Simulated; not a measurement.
## V_O (0) in a 80-atom cell of Al2O3 (R-3c)

Wanted: the geometry of V_O at charge 0 in Al2O3 (R-3c), and the states that it brings. We take a cell of 80 host atoms with 1 O taken out.

Program: an electronic-structure code. Level of theory: plane-wave PAW DFT, PBEsol; relaxation and single points of a defect supercell. Results are calculated unless marked as measured.

### 1. The structure

The cell holds 79 atoms: 32 Al and 47 O. Cell: a = 10.278 Å, b = 10.278 Å, c = 10.278 Å, α = 55.3°, β = 55.3°, γ = 55.3°. It derives from Al2O3 (space group R-3c). Nearest the centre at fractional (0.625, 0.278, 0.472): Al2 at 1.86 Å, Al41 at 1.86 Å, Al52 at 1.97 Å, Al53 at 1.97 Å, O16 at 2.53 Å, O79 at 2.53 Å, O18 at 2.62 Å, O57 at 2.62 Å.

As a file:

```xyz
79
Lattice="4.7733 2.7559 8.6752 -4.7733 2.7559 8.6752 0.0000 -5.5117 8.6752" Properties=species:S:1:pos:R:3 pbc="T T T"
Al    0.0000    0.0000    8.4317
Al    0.0000    0.0000   11.0876
Al    0.0000    0.0000    1.9253
Al    0.0000    0.0000    4.5811
O     0.9268   -1.3779    5.4220
O     1.6567    0.1137    7.5908
O    -1.6567   -0.1137    5.4220
O     0.7299    1.4916    5.4220
O    -0.7299   -1.4916    7.5908
O    -0.9268    1.3779    7.5908
Al    0.0000   -2.7559   12.7694
Al    0.0000   -2.7559   15.4252
Al    0.0000   -2.7559    6.2629
Al    0.0000   -2.7559    8.9188
O     0.9268   -4.1338    9.7597
O     1.6567   -2.6422   11.9285
O    -1.6567   -2.8696    9.7597
O     0.7299   -1.2642    9.7597
O    -0.7299   -4.2475   11.9285
O    -0.9268   -1.3779   11.9285
Al   -2.3867    1.3779   12.7694
Al   -2.3867    1.3779   15.4252
Al   -2.3867    1.3779    6.2629
Al   -2.3867    1.3779    8.9188
O    -1.4598    0.0000    9.7597
O    -0.7299    1.4916   11.9285
O    -4.0434    1.2642    9.7597
O    -1.6567    2.8696    9.7597
O    -3.1166   -0.1137   11.9285
O    -3.3135    2.7559   11.9285
Al   -2.3867   -1.3779   17.1070
Al   -2.3867   -1.3779   19.7628
Al   -2.3867   -1.3779   10.6005
Al   -2.3867   -1.3779   13.2564
O    -1.4598   -2.7559   14.0973
O    -0.7299   -1.2642   16.2661
O    -4.0434   -1.4916   14.0973
O    -1.6567    0.1137   14.0973
O    -3.1166   -2.8696   16.2661
O    -3.3135    0.0000   16.2661
Al    2.3867    1.3779   12.7694
Al    2.3867    1.3779   15.4252
Al    2.3867    1.3779    6.2629
Al    2.3867    1.3779    8.9188
O     3.3135    0.0000    9.7597
O     4.0434    1.4916   11.9285
O     0.7299    1.2642    9.7597
O     3.1166    2.8696    9.7597
O     1.4598    2.7559   11.9285
Al    2.3867   -1.3779   17.1070
Al    2.3867   -1.3779   19.7628
Al    2.3867   -1.3779   10.6005
Al    2.3867   -1.3779   13.2564
O     3.3135   -2.7559   14.0973
O     4.0434   -1.2642   16.2661
O     0.7299   -1.4916   14.0973
O     3.1166    0.1137   14.0973
O     1.6567   -2.8696   16.2661
O     1.4598    0.0000   16.2661
Al    0.0000    2.7559   17.1070
Al    0.0000    2.7559   19.7628
Al    0.0000    2.7559   10.6005
Al    0.0000    2.7559   13.2564
O     0.9268    1.3779   14.0973
O     1.6567    2.8696   16.2661
O    -1.6567    2.6422   14.0973
O     0.7299    4.2475   14.0973
O    -0.7299    1.2642   16.2661
O    -0.9268    4.1338   16.2661
Al    0.0000    0.0000   21.4446
Al    0.0000    0.0000   24.1004
Al    0.0000    0.0000   14.9382
Al    0.0000    0.0000   17.5940
O     0.9268   -1.3779   18.4349
O     1.6567    0.1137   20.6037
O    -1.6567   -0.1137   18.4349
O     0.7299    1.4916   18.4349
O    -0.7299   -1.4916   20.6037
O    -0.9268    1.3779   20.6037
```

The host's dielectric constants go in as inputs: (3.29, 3.29, 3.26) for the electrons alone, (9.66, 9.66, 11.75) with the ions, from a response run on this crystal (DFPT, PBEsol) at that run's own cell.

The cell's shortest repeat is 9.5 Å.

### 2. Relaxing the atoms, PBEsol

Each atom starts 0.05 Å or so off its site in a random direction: a symmetric start keeps its symmetry, and would miss off-centre moves and Jahn–Teller distortions. Forces are taken at one point at (¼, ¼, ¼).

q0.relax/input.yaml reads:

```yaml
crystal:
  lattice:
    - [2.38665266, 1.37793456, 4.33762254]
    - [-2.38665266, 1.37793456, 4.33762254]
    - [0.0, -2.75586912, 4.33762254]
  atoms:
    - { symbol: Al, position: [0.6479532, 0.6479532, 0.6479532] }
    - { symbol: Al, position: [0.8520468, 0.8520468, 0.8520468] }
    - { symbol: Al, position: [0.1479532, 0.1479532, 0.1479532] }
    - { symbol: Al, position: [0.3520468, 0.3520468, 0.3520468] }
    - { symbol: O, position: [0.44416831, 0.05583169, 0.75] }
    - { symbol: O, position: [0.94416831, 0.25, 0.55583169] }
    - { symbol: O, position: [0.05583169, 0.75, 0.44416831] }
    - { symbol: O, position: [0.75, 0.44416831, 0.05583169] }
    - { symbol: O, position: [0.25, 0.55583169, 0.94416831] }
    - { symbol: O, position: [0.55583169, 0.94416831, 0.25] }
  supercell: [2, 2, 2]
  defects: [{ vacancy: 48 }]
basis:
  ecutwfc: 420
  xc_grid: 2
hamiltonian:
  xc: pbesol
  pseudopotentials: { kind: paw, paw: { folder: soft_1 }, xc_functional: pbe }
kpoints:
  mp_grid: { grid: [1, 1, 1], shift: [0.25, 0.25, 0.25] }
scf:
  occupations: { method: fixed }
  max_iter: 100
output:
  forces: true
  charged_corrections: { epsilon: [3.29, 3.29, 3.26], static_epsilon: [9.66, 9.66, 11.75] }
relax:
  f_tol: 0.02
  max_steps: 80
  random_displacement: { amplitude: 0.05, seed: 6126 }
checkpoint:
  write: "../q0.relax.run"
  compress: false
  write_wavefunctions: true
  write_every: 100000
```

Launch:

```bash
dft run input.yaml --threads 4 --pin off --max-ram 7536MiB --backend cpu --events-out ev --progress --plain --runs-dir out
```

Numbers of over 12 decimals in the logs are rounded to 6 here.

The log of the run:

```text
[... repeated set-up lines and file paths are left out, and long positions are rounded to six places ...]
Engine: dft, aarch64-unknown-linux-gnu
Pseudopotentials: kind: paw
Pseudopotential: Al, paw, valence charge 3, recommended cutoff 420 eV (normal), soft_1/Al.paw
Pseudopotential: O, paw, valence charge 6, recommended cutoff 420 eV (normal), soft_1/O.paw
Functional definition: PBEsol
  exchange = pbesol_x
  correlation = pbesol_c
Crystal: 79 atoms, lattice volume = 684.717 Å³
Basis set: ecut = 420 eV, 13355 PW (Γ), exchange–correlation on 144×144×144 points (8 copies of the dense FFT grid, shifted against one another)
Bands: 268, of which v1, the nominal top of the filled ones, is band 189 counted from 1 (188 counted from 0)
Symmetry: 1 space group operations
k-points: 1
Non-local potential: Al, projectors of the file, l = 0: 2, l = 1: 2, l = 2: 1
Non-local potential: O, projectors of the file, l = 0: 2, l = 1: 2, l = 2: 1
PAW form: soft (Blöchl's): semilocal exchange-correlation on the pseudo side does not see the compensation charge
PAW frozen core: Al, regenerated for the run's functional, and the local potential with it (the file was generated under x = pbe(κ = 0.804, μ = 0.219515), c = pbe(β = 0.066725))
PAW frozen core: O, regenerated for the run's functional, and the local potential with it (the file was generated under x = pbe(κ = 0.804, μ = 0.219515), c = pbe(β = 0.066725))
PAW one-centre angular grid: Al, 110 points (default); XC on 64 Gauss nodes
PAW one-centre angular grid: O, 110 points (default); XC on 64 Gauss nodes
Initial density: superposition of atomic densities (chi_scale 0.1, normalization cell, long waves kept (reshape's long-wave potential 0.18 eV rms))
Initial wavefunctions: pseudopotential atomic-orbital guess
Functional: x = pbesol(κ = 0.804, μ = 0.123457), c = pbesol(β = 0.046)
SCF iter   1: F=—  HF=-43289.138127 eV  |F-HF|=—  |Δ(HF+E_count)|=         —  Δρ=1.16e-1  dr2=8.86e1  ethr=3.10e-3  ⟨swp⟩=5.0  Hψ=806  notcnv=0  defer=76
preconditioner: auto → Resta (q_TF=auto, 2.471 Å⁻¹)  ε∞=3.3  [insulator: Δε(μ)=3.873 eV  Ē_g=18.200 eV  n_scr=174 (ndim 8)  ℏωp=27.6 eV  f_vac=0.000  ε∞_Penn≈3.3]
SCF iter   2: F=—  HF=-43265.464710 eV  |F-HF|=—  |Δ(HF+E_count)|=    2.37e1  Δρ=4.13e-2  dr2=6.03e0  ethr=3.10e-3  ⟨swp⟩=3.0  Hψ=471  notcnv=0  defer=77
SCF iter   3: F=—  HF=-43264.150156 eV  |F-HF|=—  |Δ(HF+E_count)|=    1.31e0  Δρ=2.03e-2  dr2=1.68e0  ethr=1.60e-3  ⟨swp⟩=2.0  Hψ=278  notcnv=0  defer=77
SCF iter   4: F=—  HF=-43263.849664 eV  |F-HF|=—  |Δ(HF+E_count)|=   3.00e-1  Δρ=1.77e-3  dr2=1.32e-2  ethr=4.45e-4  ⟨swp⟩=3.0  Hψ=383  notcnv=0  defer=77
SCF iter   5: F=—  HF=-43263.854359 eV  |F-HF|=—  |Δ(HF+E_count)|=   4.69e-3  Δρ=1.07e-3  dr2=5.49e-3  ethr=3.50e-6  ⟨swp⟩=2.0  Hψ=436  notcnv=0  defer=77
SCF iter   6: F=—  HF=-43263.854312 eV  |F-HF|=—  |Δ(HF+E_count)|=   4.63e-5  Δρ=1.65e-4  dr2=1.77e-4  ethr=1.45e-6  ⟨swp⟩=3.0  Hψ=355  notcnv=0  defer=77
SCF iter   7: F=—  HF=-43263.854397 eV  |F-HF|=—  |Δ(HF+E_count)|=   8.42e-5  Δρ=5.76e-5  dr2=2.03e-5  ethr=4.68e-8  ⟨swp⟩=2.0  Hψ=380  notcnv=0  defer=77
SCF iter   8: F=-43263.854396 eV  HF=-43263.854402 eV  |F-HF|=5.79e-6  |Δ(HF+E_count)|=   4.89e-6  Δρ=3.98e-5  dr2=7.73e-6  ethr=2.65e-9  ⟨swp⟩=4.0  Hψ=759  notcnv=0
SCF 1 converged in 8 iterations: F = -43263.854396 eV  dr2 = 7.73e-6
  greatest PAW one-centre occupation: 0.858 electrons in one spin orbital (limit 2), on the O atom at site 56 (counted from 0), in its partial waves of l = 0
relax step   1: F+E_penalty+E_count = -43263.85439573 eV  Δ(F+E_penalty+E_count) = +0.000e0 eV  max|allowed force component| = 1.863e0 eV/Å  Δτ_max = 0.0000 Å  (8 SCF iters, dr2 threshold 1.00e-5 eV, accepted)
[... the SCF cycles and remarks between the steps are left out from here to the last step ...]
relax step   2: F+E_penalty+E_count = -43265.07201529 eV  Δ(F+E_penalty+E_count) = -1.218e0 eV  max|allowed force component| = 1.155e0 eV/Å  Δτ_max = 0.0676 Å  (5 SCF iters, dr2 threshold 1.00e-4 eV, accepted)
relax step   3: F+E_penalty+E_count = -43265.74235315 eV  Δ(F+E_penalty+E_count) = -6.703e-1 eV  max|allowed force component| = 1.416e-1 eV/Å  Δτ_max = 0.0996 Å  (5 SCF iters, dr2 threshold 8.34e-5 eV, accepted)
relax step   4: F+E_penalty+E_count = -43265.75006309 eV  Δ(F+E_penalty+E_count) = -7.710e-3 eV  max|allowed force component| = 3.065e-2 eV/Å  Δτ_max = 0.0154 Å  (5 SCF iters, dr2 threshold 1.25e-6 eV, accepted)
SCF iter   1: F=—  HF=-43265.750083 eV  |F-HF|=—  |Δ(HF+E_count)|=         —  Δρ=1.85e-4  dr2=2.88e-4  ethr=9.94e-7  ⟨swp⟩=5.0  Hψ=527  notcnv=0  defer=77
SCF iter   2: F=—  HF=-43265.750017 eV  |F-HF|=—  |Δ(HF+E_count)|=   6.62e-5  Δρ=9.35e-5  dr2=6.76e-5  ethr=7.62e-8  ⟨swp⟩=2.0  Hψ=277  notcnv=0  defer=77
SCF iter   3: F=—  HF=-43265.750456 eV  |F-HF|=—  |Δ(HF+E_count)|=   4.40e-4  Δρ=3.89e-5  dr2=8.15e-6  ethr=1.79e-8  ⟨swp⟩=2.0  Hψ=334  notcnv=0  defer=74
SCF iter   4: F=—  HF=-43265.750454 eV  |F-HF|=—  |Δ(HF+E_count)|=   1.82e-6  Δρ=8.63e-6  dr2=4.36e-7  ethr=2.16e-9  ⟨swp⟩=3.0  Hψ=371  notcnv=0  defer=74
SCF iter   5: F=-43265.750454 eV  HF=-43265.750454 eV  |F-HF|=2.17e-8  |Δ(HF+E_count)|=   5.52e-8  Δρ=2.54e-6  dr2=3.32e-8  ethr=2.65e-11  ⟨swp⟩=4.0  Hψ=759  notcnv=0
SCF 5 converged in 5 iterations: F = -43265.750454 eV  dr2 = 3.32e-8
relax step   5: F+E_penalty+E_count = -43265.75045441 eV  Δ(F+E_penalty+E_count) = -3.913e-4 eV  max|allowed force component| = 1.628e-2 eV/Å  Δτ_max = 0.0088 Å  (5 SCF iters, accepted)
NSCF: frozen V_eff on 1 k-points
the band table was solved once a step of the walk had ended and its energy, with any forces and stress, was formed, with the checks that follow a solve (1403 applications of the Hamiltonian). They found nothing against the state; [...]
SCF converged after 5 iterations
Free energy (F): -43265.750454 eV
Harris-Foulkes:  -43265.750454 eV  (|F-HF|=2.17e-8)
Internal energy: -43265.750454 eV  (E = F + TS)
E sigma→0 (E₀):  -43265.750454 eV
Fermi energy:    9.724418 eV
--- Per-component energies (eV) ---
  E_band       = 415.905854
  E_kinetic    = 8913.328629
  E_local      = -15737.542483  (includes V_loc(G=0)·N_el)
  E_nonlocal   = 2773.507663
  E_hartree    = 5983.008014
  E_xc         = -4605.687243
  E_vxc        = -5319.020123  (∫ρ·V_xc dr)
  E_paw        = -22020.227750  (= ΣΔE_a)
  E_vpaw       = -2180.420334  (= ΣTr[D̂ρ^β])
  E_aug_tail   = 0.037255  (compensation charges beyond the density's cutoff)
  E_ewald      = -18574.445522
  E_core_change = 2.270982  (= ΣΔE_core)
  E_smearing   = -0.000000  (= −TS)
  E_closure    = 0.000000  (closes the sum)
  Σ components = -43265.750454   (vs F -43265.750454, Δ=0.00e0)
--- Forces (eV/Å), atoms counted from 1 ---
  atom   1  Al    -0.00124956     0.00235000    -0.00143316
  atom   2  Al    -0.01627796     0.00043098    -0.00877719
  [... 13 atoms left out ...]
  atom  16  O      0.00247021     0.01144612     0.00034564
  [... 1 atom left out ...]
  atom  18  O      0.00538064     0.00481824     0.00833422
  [... 22 atoms left out ...]
  atom  41  Al     0.00915838     0.01206909     0.00974596
  [... 3 atoms left out ...]
  atom  45  O     -0.00485019    -0.00355896     0.00518738
  [... 6 atoms left out ...]
  atom  52  Al     0.00332175    -0.00371407    -0.00690990
  atom  53  Al     0.00268081    -0.00168457     0.00558890
  [... 3 atoms left out ...]
  atom  57  O     -0.00730351    -0.00158607    -0.00820028
  [... 6 atoms left out ...]
  atom  64  O      0.00271293    -0.00443115    -0.00592893
  [... 14 atoms left out ...]
  atom  79  O     -0.01096707     0.00254818    -0.00019044
  max |Σ_I F_I| component: 4.53e-6 eV/Å
--- Band table (eV) ---
  k-point 0: bands = ["-11.6262", "-11.1118", "-10.6793", "-10.6724", [... 260 left out ...] "20.2032", "20.3369", "20.4229", "20.4638"]
--- Relaxed structure (5 steps of the walk, 5 accepted, 0 SCFs on fresh bases) ---
  F+E_penalty+E_count = -43265.75045441 eV   max|allowed force component| = 1.628e-2 eV/Å
  atoms:
    - { symbol: Al, position: [0.323798, 0.325538, 0.323588] }
    - { symbol: Al, position: [0.436781, 0.420058, 0.426582] }
    [... 13 atoms left out ...]
    - { symbol: O, position: [0.472894, 0.126654, 0.774903] }
    [... 1 atom left out ...]
    - { symbol: O, position: [0.376036, 0.221155, 0.527116] }
    [... 22 atoms left out ...]
    - { symbol: Al, position: [0.812611, 0.322995, 0.329481] }
    [... 3 atoms left out ...]
    - { symbol: O, position: [0.721554, 0.029351, 0.374297] }
    [... 6 atoms left out ...]
    - { symbol: Al, position: [0.573440, 0.072499, 0.574129] }
    - { symbol: Al, position: [0.675940, 0.175435, 0.677082] }
    [... 3 atoms left out ...]
    - { symbol: O, position: [0.873347, 0.222445, 0.528409] }
    [... 6 atoms left out ...]
    - { symbol: O, position: [0.720365, 0.529125, 0.374622] }
    [... 14 atoms left out ...]
    - { symbol: O, position: [0.776491, 0.974672, 0.622895] }
```

The job ended after 41 s (4 threads of Arm Neoverse V1, shared host; peak memory 1.3 GiB).

The steps of the relaxation:

```
step  energy less that of the first step (eV)  largest force component (eV/Å)
   1                                   0.0000                          1.8634
   2                                  -1.2176                          1.1554
   3                                  -1.8880                          0.1416
   4                                  -1.8957                          0.0306
   5                                  -1.8961                          0.0163
```

The atoms that moved most (Å, from the sites as typed, ahead of the random displacement, the mean shift of all atoms taken out):

```
atom      dx      dy      dz  length
 Al2   0.083   0.005   0.053   0.099
Al41  -0.046  -0.069  -0.053   0.099
Al33   0.018   0.016  -0.002   0.024
 Al4  -0.023  -0.007   0.002   0.024
 O79  -0.016   0.010  -0.002   0.019
 O16  -0.001   0.018   0.002   0.019
Al53   0.006  -0.013   0.010   0.017
Al52   0.008  -0.011  -0.010   0.017
```

The largest force component ends at 0.0163 eV/Å, within the tolerance of 0.02 eV/Å. The energy fell by 1.90 eV, counted from the randomly displaced start.

Neighbours of the ideal centre at the end:

```
atom  distance (Å)
Al41         1.764
 Al2         1.770
Al53         1.982
Al52         1.990
 O79         2.505
 O16         2.505
 O57         2.613
 O18         2.624
```

[end of part 1 of 2]

[Logs are printed without paths, hosts, clocks, repeated set-up lines and the standing remarks that a program may print on its own settings, such as how far it seeks lower states.]

[Hosts, paths, dates, database ids (printed as entryN), source tags and the programs' standing remarks are cut or masked in the printed files.]

[A defect's name tells the site on which it was built; relaxed atoms can leave that site.]

[For some hosts the program warned that the k-mesh of the response run may be too coarse for force constants and the static dielectric constant; such warnings are not shown here.]
